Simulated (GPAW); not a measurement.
# AlN: plasmons and their dispersion

What would EELS show for AlN at finite q? The cell comes from an older database entry, whose edges can differ from later determinations, mostly by under a per cent.

Program: GPAW 26.7.0. Level of theory: DFT, PBE, plane-wave PAW (GPAW data sets), scalar-relativistic, RPA, finite momentum transfer. Results are calculated unless marked as measured.

Most raw output is cut from this account.

The database entry behind the starting cell differs from later determinations by our own check (inner coordinate u about 0.002 short), so it need not match the best structure at ambient conditions.

## Step 1: Starting point

It takes space group P6_3mc (No. 186, hexagonal). Conventional cell: a = 3.113 Å, b = 3.113 Å, c = 4.981 Å, α = 90.00°, β = 90.00°, γ = 120.00°. Al has 4 N at 1.89 Å nearest. Nearest to N lie 4 Al at 1.89 Å. Farther neighbours and most contacts between anions are not listed.

## Step 2: Ground state

First the ground state: is it a metal or has it a gap?

This step: DFT, PBE, plane-wave PAW (GPAW data sets), scalar-relativistic, ground state (GPAW 26.7.0).

Contents of gs.py:

```python
from ase import Atoms
from ase.dft.bandgap import bandgap
from gpaw import GPAW, PW, FermiDirac

atoms = Atoms(['Al', 'Al', 'N', 'N'],
              cell=[[3.113000000000, 0.000000000000, 0.000000000000],
                    [-1.556500000000, 2.695937082000, 0.000000000000],
                    [0.000000000000, 0.000000000000, 4.981000000000]],
              scaled_positions=[[0.666666666700, 0.333333333300, 0.500000000000],
                                [0.333333333300, 0.666666666700, 0.000000000000],
                                [0.666666666700, 0.333333333300, 0.880000000000],
                                [0.333333333300, 0.666666666700, 0.380000000000]],
              pbc=[True, True, True])
atoms.calc = GPAW(mode=PW(500), xc='PBE', kpts={'size': (9, 9, 5), 'gamma': True},
                  occupations=FermiDirac(0.05), maxiter=150, txt='gs.txt')
print('energy (eV)', atoms.get_potential_energy())
print('Fermi level (eV)', atoms.calc.get_fermi_level())
print('valence electrons', atoms.calc.get_number_of_electrons())
print('gap (eV)', bandgap(atoms.calc, output=None)[0])
print('direct gap (eV)', bandgap(atoms.calc, direct=True, output=None)[0])
atoms.calc.write('gs.gpw')
```

On the command line:

```sh
> OMP_NUM_THREADS=1 python gs.py
```

Elapsed: 11 s, on 1 thread of Intel Xeon Platinum 8488C (Sapphire Rapids), shared host; peak memory 0.16 GiB.

Read-outs, printed or worked out from the files:

```
energy                 : -28.52 eV
Fermi energy           : 7.090 eV
gap on the k-mesh      : 4.135 eV
direct gap on the mesh : 4.135 eV
electrons              : 16
```

There is a gap, 4.14 eV on this mesh (points off the mesh can give less).

## Step 3: Bands for the response

The response needs many more empty bands than the density does.

This step: DFT, PBE, plane-wave PAW (GPAW data sets), scalar-relativistic, bands at fixed density (GPAW 26.7.0).

Contents of nscf.py:

```python
from ase.dft.bandgap import bandgap
from gpaw import GPAW, FermiDirac

calc = GPAW('gs.gpw').fixed_density(kpts={'size': (12, 12, 6), 'gamma': True}, nbands=36, convergence={'bands': 30},
                                    occupations=FermiDirac(0.001), txt='nscf.txt')
print('gap (eV)', bandgap(calc, output=None)[0])
print('direct gap (eV)', bandgap(calc, direct=True, output=None)[0])
print('top band over the Fermi level (eV)', min(calc.get_eigenvalues(kpt=k)[29] for k in range(len(calc.get_ibz_k_points()))) - calc.get_fermi_level())
calc.write('full.gpw', mode='all')
```

On the command line:

```sh
> OMP_NUM_THREADS=1 python nscf.py
```

Elapsed: 55 s, on 1 thread; peak memory 0.24 GiB.

## Step 4: Loss at finite momentum

The inverse dielectric function at finite momentum is what electrons and inelastic X-rays measure.

This step: DFT, PBE, plane-wave PAW (GPAW data sets), scalar-relativistic, RPA, finite momentum transfer (GPAW 26.7.0).

Contents of eels.py:

```python
import numpy as np
from gpaw.response.df import DielectricFunction

df = DielectricFunction('full.gpw', frequencies={'type': 'nonlinear', 'domega0': 0.03, 'omega2': 8},
                        ecut=50,
                        eta=0.15,
                        nbands=30,
                        txt='df.txt')
for i, q_c in enumerate([[0.0833333333, 0.0000000000, 0.0000000000], [0.1666666667, 0.0000000000, 0.0000000000], [0.2500000000, 0.0000000000, 0.0000000000], [0.3333333333, 0.0000000000, 0.0000000000], [0.4166666667, 0.0000000000, 0.0000000000]]):
    df.get_eels_spectrum(xc='RPA', q_c=np.array(q_c), filename=f'eels_{i}.csv')
```

On the command line:

```sh
> OMP_NUM_THREADS=1 python eels.py
```

Wall time 66 s (1 thread); peak memory 0.23 GiB.

Numbers from this step:

| Item | Value |
| --- | --- |
| centre of weight of the strongest loss peak in the window | 21.59 eV |

The momentum lies along (0.87, 0.50, 0.00); shown as far as the bands summed reach, 27 eV. The loss function −Im 1/ε(q,E) by energy loss; read off at these points:

```
energy loss (eV)  q = 0.19 Å⁻¹  q = 0.39 Å⁻¹  q = 0.58 Å⁻¹  q = 0.78 Å⁻¹  q = 0.97 Å⁻¹
             0.0             0             0             0             0             0
             1.0        7.4e-4        7.0e-4        6.4e-4        5.8e-4        5.3e-4
             2.0       0.00157       0.00146       0.00133       0.00121       0.00110
             3.0       0.00263       0.00241       0.00217       0.00197       0.00179
             4.0       0.00469       0.00393       0.00339       0.00304       0.00276
             5.0        0.0200        0.0128       0.00730       0.00544       0.00485
             6.0        0.0348        0.0324        0.0289        0.0257        0.0264
             7.0        0.0773        0.0922        0.0857        0.0727        0.0613
             8.0         0.120         0.115         0.112        0.0966        0.0854
             9.0         0.202         0.173         0.124         0.106        0.0882
            10.0         0.239         0.191         0.167         0.138         0.119
            11.0         0.240         0.251         0.217         0.184         0.181
            12.0         0.244         0.251         0.246         0.221         0.207
            13.0         0.237         0.229         0.234         0.242         0.254
            14.0         0.296         0.278         0.269         0.257         0.271
            15.0         0.285         0.308         0.323         0.359         0.396
            16.0         0.442         0.465         0.511         0.498         0.504
            17.0         0.497         0.519         0.539         0.541         0.510
            18.0         0.732         0.744         0.744         0.752         0.693
            19.0          1.21          1.14          1.03         0.943         0.805
            20.0          1.90          1.68          1.54          1.28         0.923
            21.0          2.45          2.23          1.88          1.55          1.17
            21.8          3.14          2.47          2.06          1.70          1.36
            22.0          2.84          2.44          2.10          1.69          1.35
            23.0          2.02          2.06          1.85          1.58          1.29
            24.0          1.46          1.45          1.39          1.18         0.956
            25.0          1.15          1.18          1.15          1.09         0.939
            26.0         0.981          1.02          1.06          1.04         0.908
            27.0         0.865         0.914         0.960          1.00         0.982
```

The loss function −Im 1/ε(q,E) (q = 0.19 Å⁻¹) has its highest peak at 21.8 eV.

## Step 5: Summary of results

| Quantity | Value |
| --- | --- |
| centre of weight of the strongest loss peak in the window (loss at finite momentum, q = 0.19 per Å) | 21.6 eV |

What this shows: At q = 0.19 Å⁻¹ the loss function has distinct maxima near 21.8 eV. Loss at finite momentum: the centre of weight of the main loss peak, taken over the points above half height, moves from 21.6 eV at q = 0.19 Å⁻¹ to 22.0 eV at 0.58 Å⁻¹. Heights and fine structure depend on the k-mesh and the broadening typed. The window ends at 27 eV, and stronger loss can lie above it. Excitons are missing, and the PBE gap sets the onset of loss too low as a rule.

[Machine, clock and banner lines and Python warnings are left out of the logs.]

[Logs are printed without paths, hosts, clocks, repeated set-up lines and the standing remarks that a program may print on its own settings, such as how far it seeks lower states.]

[Hosts, paths, dates, database ids (printed as entryN), source tags and the programs' standing remarks are cut or masked in the printed files.]
